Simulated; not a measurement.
## IrO2 (P4_2/mnm): pressure against volume, fitted and tested on a withheld row

System: IrO2 (P4_2/mnm), 4 O and 2 Ir in the cell. From the study “Phonons of IrO2 (P4_2/mnm) against volume”.

Method: DFT PBEsol, scalar-relativistic, plane waves, PAW; PAW set soft_1. Settings shared by all rows: cutoff 420 eV, 8×8×12 k-mesh. Spin-orbit coupling is left out, which can matter for the heavy elements here. The PAW files were made for PBE; the program adapts parts of them to the functional of the run, but their partial waves stay those of PBE, an approximation that was not tested in this session. Only the zone centre was solved, so an instability at another wavevector cannot show here.

Each row is one cell with its response, relaxed at fixed volume as far as symmetry leaves anything free; energies are extrapolated to zero smearing, and E0 is that at rest; shape and atoms are relaxed in each cell where symmetry leaves them free; all runs use 8×8×12 k points and Methfessel-Paxton smearing of 0.2 eV.

Computed values, one withheld:

```csv
volume (Å³/atom),pressure (GPa)
9.4578,39.05
9.668,29.42
9.8781,20.79
10.088,?
10.298,6.17
10.404,3.00
10.509,0.00
10.719,-5.51
10.929,-10.42
11.139,-14.80
```

Choose a law, fit it, and give the withheld pressure (volume = 10.088 Å³/atom).

**Law.** The bulk modulus is B = −dP/d ln V, and it changes with volume, so the pressure is fitted as a parabola in u = ln(V/10.404). In symbols, P = c0 + c1 u + c2 u², with pressure in GPa.

**Fit.** Least squares on 9 rows gives c0 = 2.9673, c1 = -308.345 and c2 = 723.652.

```
volume (Å³/atom)          u  computed      fit  computed − fit
          9.4578  -0.095351     39.05   38.947           0.103
           9.668  -0.073369     29.42   29.486          -0.066
          9.8781   -0.05187     20.79   20.908          -0.118
          10.298  -0.010241      6.17    6.201          -0.031
          10.404          0      3.00    2.967           0.033
          10.509   0.010042      0.00   -0.056           0.056
          10.719   0.029828     -5.51   -5.586           0.076
          10.929   0.049229    -10.42  -10.459           0.039
          11.139   0.068262    -14.80  -14.709          -0.091
```

At V = 10.404, where u = 0, the slope gives B = −dP/d ln V = 308 GPa. The fit crosses zero pressure at u = 0.00985, V = 10.51 Å³/atom.

**Prediction.** At volume = 10.088 Å³/atom, u = -0.030844, so the law predicts 13.166 GPa. The computed value is 13.07 GPa, 0.096 below the prediction (0.7 % of it). The row lies between fitted rows, so this is an interpolation. The miss is 1.3 times the rms residual of the fit, 0.074.

Wall times in the study that this comes from, which may hold more runs than are used here (PBEsol, IrO2, 6 atoms, k-mesh 8×8×12, cutoff 420 eV), all on 4 threads of Intel Xeon Platinum 8259CL at 2.50GHz (Skylake/Cascade Lake), shared host:

| run | runs | wall time |
| --- | --- | --- |
| cell relaxation | 11 | 9.5 to 25 s each |
| DFPT phonons | 10 | 64 to 74 s each |

[Logs are printed without paths, hosts, clocks, repeated set-up lines and the standing remarks that a program may print on its own settings, such as how far it seeks lower states.]

[Hosts, paths, dates, database ids (printed as entryN), source tags and the programs' standing remarks are cut or masked in the printed files.]
